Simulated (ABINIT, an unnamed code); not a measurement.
# GaP (F-43m): elastic constants by linear response, part 4 of 4

Aim: elastic and dielectric response of GaP (F-43m).

ABINIT 10.8.3; DFT LDA, scalar-relativistic, plane waves, PseudoDojo norm-conserving pseudopotentials.

So far, gap on the k-mesh (eV): step 2 (a first look) 1.50; step 5 (empty bands) 1.39. Also mean static dielectric tensor (ions relaxed, fixed cell): step 7 (modes with the sum rule) 12.6.

## 9. Finite strains in the unnamed code

Finite strains of the cell give the same constants by another road.

This step: DFT LDA, scalar-relativistic, plane waves, PseudoDojo norm-conserving pseudopotentials (unnamed code).

Contents of input.yaml:

```yaml
crystal:
  lattice:
    - [-2.6937989807, 0.0, 2.6937989807]
    - [0.0, 2.6937989807, 2.6937989807]
    - [-2.6937989807, 2.6937989807, 0.0]
  atoms:
    - { symbol: Ga, position: [0.0, 0.0, 0.0] }
    - { symbol: P, position: [0.25, 0.25, 0.25] }
kpoints:
  mp_grid: { grid: [12, 12, 12] }
hamiltonian:
  xc: lda
  pseudopotentials: { kind: nc, accuracy: standard }
scf:
  occupations: { method: fixed }
output:
  forces: true
  stress: true
  eigenvalues: true
basis:
  ecutwfc: 1197.301
elastic:
  mode: relaxed_ion
```

Run with:

```sh
dft run input.yaml --threads 4 --pin off --max-ram 16384MiB --backend cpu --events-out ev --progress --plain --runs-dir out
```

The log of the run:

```text
Engine: dft, aarch64-unknown-linux-gnu
Pseudopotentials: kind: nc
Pseudopotential: Ga, nc, valence charge 13, recommended cutoff 1088.45545 eV (normal), Ga.nc.paw (PseudoDojo's, or run here from an input of PseudoDojo's; its table is named by hamiltonian.pseudopotentials.accuracy)
Pseudopotential: P, nc, valence charge 5, recommended cutoff 653.07327 eV (normal), P.nc.paw (PseudoDojo's, or run here from an input of PseudoDojo's; its table is named by hamiltonian.pseudopotentials.accuracy)
Functional definition: SPW92
  exchange = slater_x
  correlation = pw_c
Crystal: 2 atoms, lattice volume = 39.095 Å³
Basis set: ecut = 1197.301 eV, 3695 PW (Γ)
Bands: 13, of which v1, the nominal top of the filled ones, is band 9 counted from 1 (8 counted from 0)
Symmetry: 24 space group operations
Space group: F-43m (ITA 216), of the structure as read, at distance tolerance 3.4e-5 Å
k-points: 72 of 1728 (time reversal used)
Non-local potential: Ga, projectors of the file, l = 0: 2, l = 1: 2, l = 2: 2
Non-local potential: P, projectors of the file, l = 0: 2, l = 1: 2, l = 2: 2
Initial density: superposition of atomic densities (chi_scale 0.1, normalization cell, long waves kept (reshape's long-wave potential 0.00 eV rms))
Initial wavefunctions: pseudopotential atomic-orbital guess
Functional: x = slater, c = lda
SCF iter   1: F=—  HF=-2268.251789 eV  |F-HF|=—  |Δ(HF+E_count)|=         —  Δρ=3.97e-2  dr2=6.41e-1  ethr=3.10e-3  ⟨swp⟩=5.1  Hψ=4973  notcnv=0  defer=126
preconditioner: auto → none  [insulator: Δε(μ)=1.828 eV  Ē_g=15.522 eV  n_scr=14 (ndim 8)  ℏωp=25.2 eV  f_vac=0.000  ε∞_Penn≈3.6]
SCF iter   2: F=—  HF=-2268.072521 eV  |F-HF|=—  |Δ(HF+E_count)|=   1.79e-1  Δρ=1.72e-2  dr2=7.95e-2  ethr=3.10e-3  ⟨swp⟩=2.6  Hψ=1754  notcnv=0  defer=134
SCF iter   3: F=—  HF=-2268.055020 eV  |F-HF|=—  |Δ(HF+E_count)|=   1.75e-2  Δρ=4.77e-3  dr2=7.16e-3  ethr=4.42e-4  ⟨swp⟩=2.9  Hψ=1355  notcnv=0  defer=136
SCF iter   4: F=—  HF=-2268.053227 eV  |F-HF|=—  |Δ(HF+E_count)|=   1.79e-3  Δρ=8.02e-4  dr2=9.16e-5  ethr=3.98e-5  ⟨swp⟩=2.4  Hψ=1321  notcnv=0  defer=136
SCF iter   5: F=—  HF=-2268.053244 eV  |F-HF|=—  |Δ(HF+E_count)|=   1.61e-5  Δρ=1.25e-4  dr2=1.84e-6  ethr=5.09e-7  ⟨swp⟩=2.8  Hψ=1655  notcnv=0  defer=136
SCF iter   6: F=—  HF=-2268.053294 eV  |F-HF|=—  |Δ(HF+E_count)|=   5.05e-5  Δρ=5.07e-5  dr2=4.31e-7  ethr=1.02e-8  ⟨swp⟩=2.2  Hψ=1497  notcnv=0  defer=43
SCF iter   7: F=—  HF=-2268.053294 eV  |F-HF|=—  |Δ(HF+E_count)|=   1.98e-7  Δρ=3.31e-6  dr2=1.98e-9  ethr=2.39e-9  ⟨swp⟩=2.2  Hψ=1431  notcnv=0  defer=43
SCF iter   8: F=—  HF=-2268.053294 eV  |F-HF|=—  |Δ(HF+E_count)|=   2.11e-9  Δρ=7.35e-7  dr2=1.77e-10  ethr=1.10e-11  ⟨swp⟩=2.0  Hψ=1549  notcnv=0  defer=43
SCF iter   9: F=—  HF=-2268.053294 eV  |F-HF|=—  |Δ(HF+E_count)|=  7.23e-11  Δρ=3.54e-8  dr2=1.45e-13  ethr=9.83e-13 (applied; sched 1.00e-12)  ⟨swp⟩=2.1  Hψ=1582  notcnv=0  defer=43
SCF iter  10: F=-2268.053294 eV  HF=-2268.053294 eV  |F-HF|=1.36e-12  |Δ(HF+E_count)|=  9.09e-13  Δρ=3.79e-9  dr2=2.20e-15  ethr=1.00e-12  ⟨swp⟩=7.2  Hψ=5508  notcnv=0
SCF 1 converged in 10 iterations: F = -2268.053294 eV  dr2 = 2.20e-15
Crystal: 2 atoms, lattice volume = 38.939 Å³
Symmetry: 8 space group operations
k-points: 163 of 1728 (time reversal used)
Initial density: handed on by an earlier stage of this run
Initial wavefunctions: those handed on with the density
iter 1 solved again at ethr=2.24e-7 eV; its pass at ethr=3.10e-3 eV (dr2=4.04e-5 eV) is discarded
SCF iter   1: F=—  HF=-2268.052971 eV  |F-HF|=—  |Δ(HF+E_count)|=         —  Δρ=3.09e-4  dr2=3.98e-5  ethr=2.24e-7  ⟨swp⟩=2.6  Hψ=13889  notcnv=0  defer=255
preconditioner: auto → none  [insulator: Δε(μ)=1.350 eV  Ē_g=15.664 eV  n_scr=14 (ndim 8)  ℏωp=25.2 eV  f_vac=0.002  ε∞_Penn≈3.6]
SCF iter   2: F=—  HF=-2268.052960 eV  |F-HF|=—  |Δ(HF+E_count)|=   1.11e-5  Δρ=1.19e-4  dr2=4.45e-6  ethr=2.21e-7  ⟨swp⟩=2.2  Hψ=2642  notcnv=0  defer=107
SCF iter   3: F=—  HF=-2268.052965 eV  |F-HF|=—  |Δ(HF+E_count)|=   4.45e-6  Δρ=3.49e-5  dr2=3.45e-7  ethr=2.47e-8  ⟨swp⟩=2.1  Hψ=2766  notcnv=0  defer=3
SCF iter   4: F=—  HF=-2268.053012 eV  |F-HF|=—  |Δ(HF+E_count)|=   4.72e-5  Δρ=9.38e-6  dr2=1.22e-8  ethr=1.92e-9  ⟨swp⟩=2.7  Hψ=3462  notcnv=0
SCF iter   5: F=—  HF=-2268.053012 eV  |F-HF|=—  |Δ(HF+E_count)|=   1.50e-9  Δρ=2.20e-6  dr2=8.05e-10  ethr=6.75e-11  ⟨swp⟩=2.2  Hψ=3190  notcnv=0
SCF iter   6: F=—  HF=-2268.053012 eV  |F-HF|=—  |Δ(HF+E_count)|=  3.55e-10  Δρ=5.60e-7  dr2=4.25e-11  ethr=4.47e-12  ⟨swp⟩=2.1  Hψ=3227  notcnv=0
SCF iter   7: F=—  HF=-2268.053012 eV  |F-HF|=—  |Δ(HF+E_count)|=  1.41e-11  Δρ=1.72e-7  dr2=4.54e-12  ethr=2.36e-13 (applied; sched 1.00e-12)  ⟨swp⟩=2.3  Hψ=3442  notcnv=0
SCF iter   8: F=—  HF=-2268.053012 eV  |F-HF|=—  |Δ(HF+E_count)|=  2.27e-12  Δρ=3.62e-8  dr2=1.91e-13  ethr=2.52e-14 (applied; sched 1.00e-12)  ⟨swp⟩=2.0  Hψ=2955  notcnv=0
SCF iter   9: F=-2268.053012 eV  HF=-2268.053012 eV  |F-HF|=4.55e-13  |Δ(HF+E_count)|=  4.55e-13  Δρ=3.91e-9  dr2=3.40e-15  ethr=1.00e-12  ⟨swp⟩=4.4  Hψ=7253  notcnv=0
SCF 2 converged in 9 iterations: F = -2268.053012 eV  dr2 = 3.40e-15
Crystal: 2 atoms, lattice volume = 39.252 Å³
Basis set: ecut = 1197.301 eV, 3703 PW (Γ)
iter 1 solved again at ethr=2.32e-11 eV; its pass at ethr=3.10e-3 eV (dr2=4.17e-9 eV) is discarded
SCF iter   1: F=—  HF=-2268.053021 eV  |F-HF|=—  |Δ(HF+E_count)|=         —  Δρ=3.26e-6  dr2=2.91e-9  ethr=2.32e-11  ⟨swp⟩=3.5  Hψ=13726  notcnv=0  defer=175
preconditioner: auto → none  [insulator: Δε(μ)=1.380 eV  Ē_g=15.629 eV  n_scr=14 (ndim 8)  ℏωp=25.1 eV  f_vac=0.003  ε∞_Penn≈3.6]
SCF iter   2: F=—  HF=-2268.053021 eV  |F-HF|=—  |Δ(HF+E_count)|=  2.96e-10  Δρ=1.36e-6  dr2=3.77e-10  ethr=1.62e-11  ⟨swp⟩=2.8  Hψ=3385  notcnv=0  defer=175
SCF iter   3: F=—  HF=-2268.053021 eV  |F-HF|=—  |Δ(HF+E_count)|=  7.37e-11  Δρ=5.21e-7  dr2=5.40e-11  ethr=2.09e-12  ⟨swp⟩=1.1  Hψ=2202  notcnv=0  defer=175
SCF iter   4: F=—  HF=-2268.053021 eV  |F-HF|=—  |Δ(HF+E_count)|=  1.27e-11  Δρ=6.32e-8  dr2=4.94e-13  ethr=3.00e-13 (applied; sched 1.00e-12)  ⟨swp⟩=2.2  Hψ=2656  notcnv=0  defer=175
SCF iter   5: F=-2268.053021 eV  HF=-2268.053021 eV  |F-HF|=4.55e-13  |Δ(HF+E_count)|=  4.55e-13  Δρ=7.47e-9  dr2=1.26e-14  ethr=1.00e-12  ⟨swp⟩=5.0  Hψ=7682  notcnv=0
SCF 3 converged in 5 iterations: F = -2268.053021 eV  dr2 = 1.26e-14
Crystal: 2 atoms, lattice volume = 39.174 Å³
SCF iter   1: F=—  HF=-2268.053227 eV  |F-HF|=—  |Δ(HF+E_count)|=         —  Δρ=1.09e-7  dr2=1.95e-13  ethr=1.00e-12  ⟨swp⟩=7.4  Hψ=14193  notcnv=0  defer=215
[...]
SCF 8 converged in 7 iterations: F = -2268.053156 eV  dr2 = 1.93e-14
relax step   3: F+E_penalty+E_count = -2268.05315606 eV  Δ(F+E_penalty+E_count) = -9.481e-6 eV  max|allowed force component| = 3.284e-7 eV/Å  Δτ_max = 0.0007 Å  (7 SCF iters, accepted)
[...]
relax step   1: F+E_penalty+E_count = -2268.05324721 eV  Δ(F+E_penalty+E_count) = +0.000e0 eV  max|allowed force component| = 1.617e-2 eV/Å  Δτ_max = 0.0000 Å  (8 SCF iters, accepted)
[...]
relax step   2: F+E_penalty+E_count = -2268.05325965 eV  Δ(F+E_penalty+E_count) = -1.244e-5 eV  max|allowed force component| = 2.666e-7 eV/Å  Δτ_max = 0.0008 Å  (7 SCF iters, accepted)
[...]
relax step   1: F+E_penalty+E_count = -2268.05324721 eV  Δ(F+E_penalty+E_count) = +0.000e0 eV  max|allowed force component| = 1.617e-2 eV/Å  Δτ_max = 0.0000 Å  (8 SCF iters, accepted)
[...]
relax step   2: F+E_penalty+E_count = -2268.05325965 eV  Δ(F+E_penalty+E_count) = -1.244e-5 eV  max|allowed force component| = 2.071e-9 eV/Å  Δτ_max = 0.0008 Å  (7 SCF iters, accepted)
[...]
relax step   1: F+E_penalty+E_count = -2268.05310631 eV  Δ(F+E_penalty+E_count) = +0.000e0 eV  max|allowed force component| = 3.234e-2 eV/Å  Δτ_max = 0.0000 Å  (9 SCF iters, accepted)
iter 1 solved again at ethr=1.64e-8 eV; its pass at ethr=3.10e-3 eV (dr2=2.94e-6 eV) is discarded
SCF iter   1: F=—  HF=-2268.053098 eV  |F-HF|=—  |Δ(HF+E_count)|=         —  Δρ=1.25e-4  dr2=3.59e-6  ethr=1.64e-8  ⟨swp⟩=2.4  Hψ=21837  notcnv=0  defer=556
SCF iter   2: F=—  HF=-2268.053092 eV  |F-HF|=—  |Δ(HF+E_count)|=   6.16e-6  Δρ=5.55e-5  dr2=5.28e-7  ethr=1.64e-8  ⟨swp⟩=2.7  Hψ=6245  notcnv=0  defer=34
SCF iter   3: F=—  HF=-2268.053156 eV  |F-HF|=—  |Δ(HF+E_count)|=   6.41e-5  Δρ=1.30e-5  dr2=2.97e-8  ethr=2.94e-9  ⟨swp⟩=1.0  Hψ=3649  notcnv=0
SCF iter   4: F=—  HF=-2268.053156 eV  |F-HF|=—  |Δ(HF+E_count)|=   5.16e-9  Δρ=1.68e-6  dr2=4.37e-10  ethr=1.65e-10  ⟨swp⟩=2.1  Hψ=5462  notcnv=0
SCF iter   5: F=—  HF=-2268.053156 eV  |F-HF|=—  |Δ(HF+E_count)|=  3.82e-11  Δρ=4.78e-7  dr2=3.00e-11  ethr=2.43e-12  ⟨swp⟩=2.1  Hψ=6117  notcnv=0
SCF iter   6: F=—  HF=-2268.053156 eV  |F-HF|=—  |Δ(HF+E_count)|=  3.64e-12  Δρ=8.02e-8  dr2=6.82e-13  ethr=1.67e-13 (applied; sched 1.00e-12)  ⟨swp⟩=2.5  Hψ=5882  notcnv=0
SCF iter   7: F=—  HF=-2268.053156 eV  |F-HF|=—  |Δ(HF+E_count)|=  9.09e-13  Δρ=1.57e-8  dr2=1.01e-13  ethr=1.00e-12  ⟨swp⟩=5.3  Hψ=13480  notcnv=0
SCF iter   8: F=-2268.053156 eV  HF=-2268.053156 eV  |F-HF|=4.55e-13  |Δ(HF+E_count)|=  9.09e-13  Δρ=2.90e-9  dr2=1.00e-15  ethr=1.00e-12  ⟨swp⟩=4.8  Hψ=11892  notcnv=0
SCF 17 converged in 8 iterations: F = -2268.053156 eV  dr2 = 1.00e-15
relax step   2: F+E_penalty+E_count = -2268.05315606 eV  Δ(F+E_penalty+E_count) = -4.975e-5 eV  max|allowed force component| = 9.606e-7 eV/Å  Δτ_max = 0.0015 Å  (8 SCF iters, accepted)
iter 1 solved again at ethr=1.00e-12 eV; its pass at ethr=3.10e-3 eV (dr2=1.38e-12 eV) is discarded
SCF iter   1: F=—  HF=-2268.053156 eV  |F-HF|=—  |Δ(HF+E_count)|=         —  Δρ=3.48e-9  dr2=1.88e-15  ethr=1.00e-12  ⟨swp⟩=2.1  Hψ=20037  notcnv=0
SCF iter   2: F=-2268.053156 eV  HF=-2268.053156 eV  |F-HF|=0.00e0  |Δ(HF+E_count)|=  9.09e-13  Δρ=2.13e-9  dr2=8.62e-16  ethr=1.00e-12  ⟨swp⟩=5.4  Hψ=13498  notcnv=0
SCF 18 converged in 2 iterations: F = -2268.053156 eV  dr2 = 8.62e-16
SCF converged after 10 iterations
Free energy (F): -2268.053294 eV
Harris-Foulkes:  -2268.053294 eV  (|F-HF|=1.36e-12)
Internal energy: -2268.053294 eV  (E = F + TS)
E sigma→0 (E₀):  -2268.053294 eV
Fermi energy:    7.822501 eV
--- Per-component energies (eV) ---
  E_band       = -48.373574
  E_kinetic    = 1770.968431
  E_local      = -1791.699272  (includes V_loc(G=0)·N_el)
  E_nonlocal   = -1005.140512
  E_hartree    = 702.191427
  E_xc         = -616.402848
  E_vxc        = -426.885074  (∫ρ·V_xc dr)
  E_ewald      = -1327.970520
  E_smearing   = -0.000000  (= −TS)
  E_closure    = -0.000000  (closes the sum)
  Σ components = -2268.053294   (vs F -2268.053294, Δ=0.00e0)
--- Forces (eV/Å), atoms counted from 1 ---
  atom   1  Ga    -0.00000000    -0.00000000     0.00000000
  atom   2  P      0.00000000     0.00000000    -0.00000000
  max |Σ_I F_I| component: 3.70e-17 eV/Å
--- Stress (GPa, compression-positive) ---
        0.003793       0.000000       0.000000
        0.000000       0.003793       0.000000
        0.000000      -0.000000       0.003793
  P = ⅓ Tr σ = 0.0038 GPa (0.038 kbar)
--- Band table (eV; the first three rows and the last of 72) ---
  k-point 0: bands = [... 5 lower, -4.9627, 7.8225, 7.8225, 7.8225, 9.7158, 11.6112, 11.6112, 11.6112]
  k-point 1: bands = [... 5 lower, -4.8679, 6.8934, 7.7037, 7.7037, 10.1931, 11.7904, 11.7904, 11.8314]
  k-point 2: bands = [... 5 lower, -4.5900, 5.3546, 7.4259, 7.4259, 10.2236, 12.1863, 12.1863, 12.8385]
  k-point 71: bands = [... 5 lower, -1.6921, 1.0276, 4.0405, 4.1837, 12.4328, 12.7402, 13.8302, 13.8969]
--- Elastic constants: 2 strain directions × 4 members + reference (group order 24) ---
  dense FFT box of the reference and of every strained cell: 45×45×45
  strains applied: 11, 23; error gains: componentwise 1.00 (the most a stress slope's error grows in a printed constant), spectral 1.73 (1 for all six strains in a standard setting)
  C = ∂σ_k/∂η_j (tension-positive GPa; Voigt order 11 22 33 23 13 12):
       142.435     63.722     63.722      0.000      0.000      0.000
        63.722    142.435     63.722      0.000      0.000      0.000
        63.722     63.722    142.435      0.000      0.000     -0.000
        -0.000     -0.000     -0.000     70.832     -0.000      0.000
        -0.000     -0.000     -0.000      0.000     70.832      0.000
        -0.000      0.000     -0.000      0.000      0.000     70.832
  reference stress σ⁰ (GPa):     -0.004     -0.004     -0.004      0.000     -0.000     -0.000
  C* (energy form; C + prestress term) asymmetry max|C*_kj − C*_jk| = 1.421e-14 GPa — a small one proves nothing (zero by symmetry where the batch's group is 432, −43m or m−3m); a large one is finite-difference/SCF noise where every solve meets its electron count
  moduli (Voigt/Reuss/Hill, GPa): K = 89.96/89.96/89.96   G = 58.24/53.66/55.95   E = 139.03   ν = 0.242
  mechanically stable: yes (min eigenvalue of sym C = 70.83 GPa)
  strain η (Voigt 11):  stress-route row diagonal C_11 = 142.44 GPa, energy-path curvature d²(F+E_count+ΔE)/dδ²/Ω₀ = 142.43 GPa
    cells at ±δ against ±2δ: C31 63.72 and 63.73 GPa, apart by 0.00 % of the column's largest entry
         δ    σ_11 (GPa)             F (eV)   n_scf  n_hpsi   n_pw
    -4.000e-3      -0.5760       -2268.0530117       9   44324   3695   relax 0 steps, max|allowed force component| 2.43e-17 eV/Å
    -2.000e-3      -0.2893       -2268.0532228       2   26531   3695   relax 0 steps, max|allowed force component| 1.39e-17 eV/Å
     2.000e-3       0.2805       -2268.0532268       2   26637   3711   relax 0 steps, max|allowed force component| 1.39e-17 eV/Å
     4.000e-3       0.5634       -2268.0530211       5   31146   3715   relax 0 steps, max|allowed force component| 3.47e-18 eV/Å
  strain η (Voigt 23):  stress-route row diagonal C_44 = 70.83 GPa, energy-path curvature d²(F+E_count+ΔE)/dδ²/Ω₀ = 70.83 GPa
    cells at ±δ against ±2δ: C44 70.83 and 70.83 GPa, apart by 0.00 % of the column's largest entry
         δ    σ_23 (GPa)             F (eV)   n_scf  n_hpsi   n_pw
    -4.000e-3      -0.2833       -2268.0531561       2   36185   3700   relax 3 steps, max|allowed force component| 3.28e-7 eV/Å
    -2.000e-3      -0.1417       -2268.0532596       2   36142   3701   relax 2 steps, max|allowed force component| 2.67e-7 eV/Å
     2.000e-3       0.1417       -2268.0532596       2   36175   3701   relax 2 steps, max|allowed force component| 2.07e-9 eV/Å
     4.000e-3       0.2833       -2268.0531561       2   36091   3700   relax 2 steps, max|allowed force component| 9.61e-7 eV/Å
```

The job ended after 2.5 min (4 threads of Arm Neoverse V1, shared host; peak memory 0.92 GiB; 9.8 min of CPU time).

Read from the output:

* pressure: 0.003793 GPa

The Voigt bulk modulus by finite strains is 89.96 GPa.

## 10. The two compared

The two runs side by side. Further quantities:

```csv
quantity,ABINIT,unnamed code
C11 (GPa),142.4,142.4
C12 (GPa),63.71,63.72
C13 (GPa),63.71,63.72
C22 (GPa),142.4,142.4
C23 (GPa),63.71,63.72
C33 (GPa),142.4,142.4
C44 (GPa),70.83,70.83
C55 (GPa),70.83,70.83
C66 (GPa),70.83,70.83
```

## 11. Results

| Property | Result |
| --- | --- |
| space group after relaxation | F-43m |
| volume per atom | 19.5 Å³ |
| highest optical zone-centre mode (no LO-TO term) | 365.1 cm⁻¹ |
| highest mode moved by the LO-TO term | 395.3 cm⁻¹ |
| mean high-frequency dielectric constant | 10.8 |
| largest Born charge in size (third of the trace) | 2.06 e |
| mean static dielectric constant | 12.6 |
| C11, C33, C44, C12 (relaxed ions) | 142.4, 142.4, 70.83, 63.71 GPa |
| imaginary optical modes at the zone centre (no q mesh in this session) | none |

**Reading.** GaP (F-43m) has a bulk modulus of 89.95 GPa (Voigt mean, relaxed ions). Its largest piezoelectric constant is 0.13 C/m² in size. At the LDA level the optical modes of GaP (F-43m) at the zone centre (no LO-TO term) lie at 365 cm⁻¹. Along the directions run, the highest mode that the macroscopic field moves lies at 395 cm⁻¹. Lattice motion raises the mean dielectric constant from 10.76 to 12.61. Letting the ions relax under strain lowers the stiffness by up to 25 GPa. Strain response and finite strains agree within 0.0 % of the largest constant. The Born charge of Ga is 2.046 e against a formal charge of +3: moving the atom carries less polarisation than a rigid ion would, as is usual in tetrahedral, largely covalent crystals. The Lyddane-Sachs-Teller relation holds: (ωLO/ωTO)² is 1.17 and ε₀/ε∞ is 1.17. These are harmonic frequencies at zero temperature: anharmonic shifts and linewidths and thermal expansion are left out.

Calculation against experiment:

```
                                       quantity  measured  LDA PseudoDojo norm-conserving, ABINIT
static dielectric constant (mean of the tensor)    11.147                         12.61 (+13.2 %)
                 Raman mode, TO at Gamma (cm⁻¹)     367.3                            365 (-0.6 %)
              infrared mode, TO at Gamma (cm⁻¹)     366.3                            365 (-0.3 %)
```

Measured values from arxiv:2105.06662 (2021).

Verdict: The static dielectric constant is off by +13.2 %: fair agreement. The Raman mode is off by -0.6 %: good agreement. The infrared mode is off by -0.3 %: good agreement. The grades are ours: good and fair within 10 and 25 % for the static dielectric constant, 3 and 7 % for the Raman mode and 3 and 7 % for the infrared mode. For static dielectric constant, Raman mode and infrared mode the calculation has a static lattice, without zero-point motion or thermal expansion (measured at up to 300 K).

[Host names and launcher messages were left out of these logs when they were recorded.]

[Logs are printed without paths, hosts, clocks, repeated set-up lines and the standing remarks that a program may print on its own settings, such as how far it seeks lower states.]

[Hosts, paths, dates, database ids (printed as entryN), source tags and the programs' standing remarks are cut or masked in the printed files.]
